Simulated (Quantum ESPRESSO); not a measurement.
## FePt3 (Isoferroplatinum): parallel and opposed starts

Wanted: the moments of FePt3 (Isoferroplatinum) and the energy of each order that was tried.

Program: Quantum ESPRESSO 7.5. Level of theory: LDA; plane waves with GBRV 1.5 LDA potentials, no spin-orbit coupling. Results are calculated unless marked as measured.

## (1) Set-up

Symmetry: Pm-3m, No. 221, cubic system. Conventional cell: a = 3.864 Å, b = 3.864 Å, c = 3.864 Å, α = 90.00°, β = 90.00°, γ = 90.00°. Nearest to Fe lie 12 Pt at 2.73 Å. Nearest to Pt lie 4 Fe at 2.73 Å and 8 Pt at 2.73 Å. Farther neighbours are not listed.

The cell comes from the Crystallography Open Database.

## (2) Start 1: ferro +

The signs are those of the starting moments on the seeded atoms, the atoms that are given a moment.

The input, pw.in:

```
&CONTROL
  calculation = 'scf'
  prefix = 'pwscf'
  outdir = './tmp'
  pseudo_dir = './pseudo'
  disk_io = 'nowf'
/
&SYSTEM
  ibrav = 0
  celldm(1) = 8
  nat = 4
  ntyp = 2
  ecutwfc = 40
  ecutrho = 280
  nbnd = 43
  occupations = 'smearing'
  smearing = 'fd'
  degauss = 0.00734986
  nspin = 2
  starting_magnetization(1) = 0.175
  starting_magnetization(2) = 0
/
&ELECTRONS
  conv_thr = 8d-09
  electron_maxstep = 150
  mixing_beta = 0.3
/
ATOMIC_SPECIES
Fe     55.8450 fe_lda_v1.5.uspp.F.UPF
Pt    195.0840 pt_lda_v1.4.uspp.F.UPF
CELL_PARAMETERS alat
   0.9127377181942    0.0000000000000    0.0000000000000
   0.0000000000000    0.9127377181942    0.0000000000000
   0.0000000000000    0.0000000000000    0.9127377181942
ATOMIC_POSITIONS crystal
Fe      0.0000000000    0.0000000000    0.0000000000
Pt      0.0000000000    0.5000000000    0.5000000000
Pt      0.5000000000    0.0000000000    0.5000000000
Pt      0.5000000000    0.5000000000    0.0000000000
K_POINTS automatic
8 8 8 0 0 0
```

Run with:

```
> OMP_NUM_THREADS=1 mpirun -n 4 pw.x -nk 4 -in pw.in > pw.out
```

Log:

```text
Program PWSCF v.7.5 starts

     Message from routine setup:
     using ibrav=0 with symmetry is DISCOURAGED, use correct ibrav instead

     K-points division:     npool     =       4
     Subspace diagonalization in iterative solution of the eigenvalue problem:

     G-vector sticks info
     --------------------
     sticks:   dense  smooth     PW     G-vecs:    dense   smooth      PW
     Sum        1201     673    213                31031    13301    2325

     Using Slab Decomposition

     bravais-lattice index     =            0
     lattice parameter (alat)  =       8.0000  a.u.
     unit-cell volume          =     389.3211 (a.u.)^3
     number of atoms/cell      =            4
     number of atomic types    =            2
     number of electrons       =        64.00
     number of Kohn-Sham states=           43
     kinetic-energy cutoff     =      40.0000  Ry
     charge density cutoff     =     280.0000  Ry
     scf convergence threshold =      8.0E-09
     mixing beta               =       0.3000
     number of iterations used =            8  plain     mixing
     Exchange-correlation=  SLA  PZ   NOGX NOGC
                           (   1   1   0   0   0   0   0)

     celldm(1)=   8.000000  celldm(2)=   0.000000  celldm(3)=   0.000000
     celldm(4)=   0.000000  celldm(5)=   0.000000  celldm(6)=   0.000000

     crystal axes: (cart. coord. in units of alat)
               a(1) = (   0.912738   0.000000   0.000000 )
               a(2) = (   0.000000   0.912738   0.000000 )
               a(3) = (   0.000000   0.000000   0.912738 )

     reciprocal axes: (cart. coord. in units 2 pi/alat)
               b(1) = (  1.095605  0.000000  0.000000 )
               b(2) = (  0.000000  1.095605  0.000000 )
               b(3) = (  0.000000  0.000000  1.095605 )

     PseudoPot. # 1 for Fe read from file:
     fe_lda_v1.5.uspp.F.UPF
     Pseudo is Ultrasoft + core correction, Zval = 16.0
     Generated by new atomic code, or converted to UPF format
     Using radial grid of  861 points,  6 beta functions with:
                l(1) =   0
                l(2) =   0
                l(3) =   1
                l(4) =   1
                l(5) =   2
                l(6) =   2
     Q(r) pseudized with  8 coefficients,  rinner =    1.000   1.000   1.000
                                                       1.000   1.000

     PseudoPot. # 2 for Pt read from file:
     pt_lda_v1.4.uspp.F.UPF
     Pseudo is Ultrasoft + core correction, Zval = 16.0
     Generated by new atomic code, or converted to UPF format
     Using radial grid of  985 points,  6 beta functions with:
                l(1) =   0
                l(2) =   0
                l(3) =   1
                l(4) =   1
                l(5) =   2
                l(6) =   2
     Q(r) pseudized with  8 coefficients,  rinner =    1.300   1.300   1.300
                                                       1.300   1.300

     atomic species   valence    mass     pseudopotential
     Fe               16.00    55.84500     Fe( 1.00)
     Pt               16.00   195.08400     Pt( 1.00)

     Starting magnetic structure
     atomic species   magnetization
     Fe              0.175
     Pt              0.000

     48 Sym. Ops., with inversion, found

   Cartesian axes

     site n.     atom                  positions (alat units)
         1        Fe     tau(   1) = (   0.0000000   0.0000000   0.0000000  )
         2        Pt     tau(   2) = (   0.0000000   0.4563689   0.4563689  )
         3        Pt     tau(   3) = (   0.4563689   0.0000000   0.4563689  )
         4        Pt     tau(   4) = (   0.4563689   0.4563689   0.0000000  )

     number of k points=    35  Fermi-Dirac smearing, width (Ry)=  0.0073
                       cart. coord. in units 2pi/alat
        k(    1) = (   0.0000000   0.0000000   0.0000000), wk =   0.0019531
        k(    2) = (   0.0000000   0.0000000   0.1369506), wk =   0.0117188
        k(    3) = (   0.0000000   0.0000000   0.2739012), wk =   0.0117188
        k(    4) = (   0.0000000   0.0000000   0.4108519), wk =   0.0117188
        k(    5) = (   0.0000000   0.0000000  -0.5478025), wk =   0.0058594
        [... 30 further k-points ...]

     Dense  grid:    31031 G-vectors     FFT dimensions: (  40,  40,  40)

     Smooth grid:    13301 G-vectors     FFT dimensions: (  30,  30,  30)

     Check: negative core charge=   -0.000015
     Generating pointlists ...
     new r_m :   0.2662 (alat units)  2.1298 (a.u.) for type    1
     new r_m :   0.2662 (alat units)  2.1298 (a.u.) for type    2

     Initial potential from superposition of free atoms

     starting charge      61.5000, renormalised to      64.0000

     negative rho (up, down):  2.709E-01 2.710E-01
     Starting wfcs are   49 randomized atomic wfcs

     Self-consistent Calculation

     iteration #  1     ecut=    40.00 Ry     beta= 0.30
     Davidson diagonalization with overlap
     ethr =  1.00E-02,  avg # of iterations =  3.2

     negative rho (up, down):  2.542E-01 2.538E-01

     total energy              =    -878.44567452 Ry
     estimated scf accuracy    <      14.38148087 Ry

     total magnetization       =     0.85 Bohr mag/cell
     absolute magnetization    =     0.92 Bohr mag/cell

     iteration #  2     ecut=    40.00 Ry     beta= 0.30
     Davidson diagonalization with overlap
     ethr =  1.00E-02,  avg # of iterations =  2.3

     negative rho (up, down):  2.543E-01 2.539E-01

     total energy              =    -881.30209384 Ry
     estimated scf accuracy    <      31.91484203 Ry

     total magnetization       =     0.10 Bohr mag/cell
     absolute magnetization    =     0.12 Bohr mag/cell

     iteration #  3     ecut=    40.00 Ry     beta= 0.30
     Davidson diagonalization with overlap
     ethr =  1.00E-02,  avg # of iterations =  2.7

     negative rho (up, down):  2.504E-01 2.480E-01

     total energy              =    -882.44694984 Ry
     estimated scf accuracy    <       1.08393505 Ry

     total magnetization       =     3.43 Bohr mag/cell
     absolute magnetization    =     3.46 Bohr mag/cell

     [... further iterations left out ...]

     iteration # 14     ecut=    40.00 Ry     beta= 0.30
     Davidson diagonalization with overlap
     ethr =  7.16E-09,  avg # of iterations =  1.9

     negative rho (up, down):  2.489E-01 2.410E-01

     total energy              =    -882.76819593 Ry
     estimated scf accuracy    <       0.00000043 Ry

     total magnetization       =     4.03 Bohr mag/cell
     absolute magnetization    =     4.15 Bohr mag/cell

     iteration # 15     ecut=    40.00 Ry     beta= 0.30
     Davidson diagonalization with overlap
     ethr =  6.76E-10,  avg # of iterations =  2.0

     negative rho (up, down):  2.489E-01 2.410E-01

     total energy              =    -882.76819607 Ry
     estimated scf accuracy    <       0.00000008 Ry

     total magnetization       =     4.02 Bohr mag/cell
     absolute magnetization    =     4.15 Bohr mag/cell

     iteration # 16     ecut=    40.00 Ry     beta= 0.30
     Davidson diagonalization with overlap
     ethr =  1.19E-10,  avg # of iterations =  2.2

     negative rho (up, down):  2.489E-01 2.410E-01

     total energy              =    -882.76819609 Ry
     estimated scf accuracy    <       0.00000001 Ry

     total magnetization       =     4.02 Bohr mag/cell
     absolute magnetization    =     4.15 Bohr mag/cell

     iteration # 17     ecut=    40.00 Ry     beta= 0.30
     Davidson diagonalization with overlap
     ethr =  1.79E-11,  avg # of iterations =  2.6

     negative rho (up, down):  2.489E-01 2.410E-01

     Magnetic moment per site  (integrated on atomic sphere of radius R)
     atom   1 (R=0.266)  charge= 14.7828  magn=  3.1447
     atom   2 (R=0.266)  charge= 13.9695  magn=  0.2998
     atom   3 (R=0.266)  charge= 13.9695  magn=  0.2998
     atom   4 (R=0.266)  charge= 13.9695  magn=  0.2998

     End of self-consistent calculation

     [... lines left out ...]
     the Fermi energy is    21.2010 ev

!    total energy              =    -882.76819609 Ry
     estimated scf accuracy    <          1.5E-09 Ry
     smearing contrib. (-TS)   =      -0.01132737 Ry
     internal energy E=F+TS    =    -882.75686872 Ry

     The total energy is F=E-TS. E is the sum of the following terms:
     one-electron contribution =    -185.13550033 Ry
     hartree contribution      =     144.60075859 Ry
     xc contribution           =    -199.25281194 Ry
     ewald contribution        =    -642.96931505 Ry

     total magnetization       =     4.03 Bohr mag/cell
     absolute magnetization    =     4.15 Bohr mag/cell

     convergence has been achieved in  17 iterations

=------------------------------------------------------------------------------=
   JOB DONE.
=------------------------------------------------------------------------------=
```

Run time: 34 s. Hardware: 4 MPI ranks of Arm Neoverse V1, shared host; peak memory 0.48 GiB.

Spin moment in the atom's sphere by atom:

```tsv
atom	spin moment in the atom's sphere (μB)
Fe1	3.14
Pt2	0.30
Pt3	0.30
Pt4	0.30
```

This step gave:

```
smearing term TS       : 0.1541 eV
magnetization          : 4.025 μB
absolute magnetization : 4.151 μB
final state            : ferromagnetic
```

Spin density in the ac plane at fractional y = 0.000, with atoms of Fe and Pt within 0.2 Å of it.

Values in e/Å³, 14 rows by 14 columns, each cell a mean:
```
 5.0  2.9  0.7  0.2  0.0  0.0  0.0  0.0  0.0  0.0  0.1  0.3  1.2  3.5
 1.8  1.0  0.3  0.1  0.0  0.0  0.0  0.0  0.0  0.0  0.0  0.1  0.5  1.2
 0.3  0.2  0.1  0.0  0.0  0.0  0.0  0.0  0.0  0.0  0.0  0.0  0.1  0.3
 0.1  0.1  0.0  0.0  0.0  0.0  0.0  0.0  0.0  0.0  0.0  0.0  0.0  0.1
 0.0  0.0  0.0  0.0  0.0  0.1  0.1  0.1  0.1  0.1  0.0  0.0  0.0  0.0
 0.0  0.0  0.0  0.0  0.0  0.1  0.1  0.1  0.1  0.1  0.0  0.0  0.0  0.0
 0.0  0.0  0.0  0.0  0.1  0.1  0.0 -0.1  0.1  0.1  0.0  0.0  0.0  0.0
 0.0  0.0  0.0  0.0  0.1  0.1  0.1  0.0  0.1  0.1  0.0  0.0  0.0  0.0
 0.0  0.0  0.0  0.0  0.0  0.1  0.1  0.1  0.1  0.1  0.0  0.0  0.0  0.0
 0.0  0.0  0.0  0.0  0.0  0.0  0.1  0.1  0.0  0.0  0.0  0.0  0.0  0.0
 0.2  0.1  0.1  0.0  0.0  0.0  0.0  0.0  0.0  0.0  0.0  0.0  0.1  0.2
 1.0  0.6  0.2  0.1  0.0  0.0  0.0  0.0  0.0  0.0  0.0  0.1  0.3  0.7
 4.1  2.3  0.6  0.1  0.0  0.0  0.0  0.0  0.0  0.0  0.1  0.2  1.0  2.9
 6.7  4.1  1.0  0.2  0.0  0.0  0.0  0.0  0.0  0.0  0.1  0.3  1.8  5.0
```
Columns run along a (3.9 Å), rows up along c (3.9 Å). Atoms in or near the plane, at fractional coordinates: Fe at (0.00, 0.00), Pt at (0.50, 0.50).

Valence density in the ac plane at fractional y = 0.000, with atoms of Fe and Pt within 0.2 Å of it. It is the smooth field of the valence electrons, not physical close to the nuclei.

Values in e/Å³, 14 rows by 14 columns, each cell a mean:
```
21 14  3  1  0  0  0  0  0  0  0  1  6 17
 8  5  1  0  0  0  0  0  0  0  0  1  2  6
 1  1  0  0  0  0  0  1  0  0  0  0  1  1
 0  0  0  0  0  1  1  2  1  1  0  0  0  0
 0  0  0  0  1  2  4  5  4  2  1  0  0  0
 0  0  0  1  2  5  7  5  7  4  1  0  0  0
 0  0  0  1  2  6  2 -6  5  5  2  1  0  0
 0  0  0  1  2  6  6  2  7  4  1  0  0  0
 0  0  0  0  1  3  6  6  5  2  1  0  0  0
 0  0  0  0  1  1  2  2  2  1  0  0  0  0
 1  1  0  0  0  0  1  1  1  0  0  0  0  1
 4  3  1  0  0  0  0  0  0  0  0  0  1  3
19 12  3  1  0  0  0  0  0  0  0  1  5 14
21 19  4  1  0  0  0  0  0  0  0  1  8 21
```
Columns run along a (3.9 Å), rows up along c (3.9 Å). Atoms in or near the plane, at fractional coordinates: Fe at (0.00, 0.00), Pt at (0.50, 0.50).

(Part 1 of 2 ends here.)

[Logs and program files are shortened in this print: banners, set-up blocks, solver, clock and traceback lines can be left out without a mark of their own.]

[Logs are printed without paths, hosts, clocks, repeated set-up lines and the standing remarks that a program may print on its own settings, such as how far it seeks lower states.]

[Hosts, paths, dates, database ids (printed as entryN), source tags and the programs' standing remarks are cut or masked in the printed files.]

[Where a cell is said to come from a database of computed structures, the database is the Materials Project.]
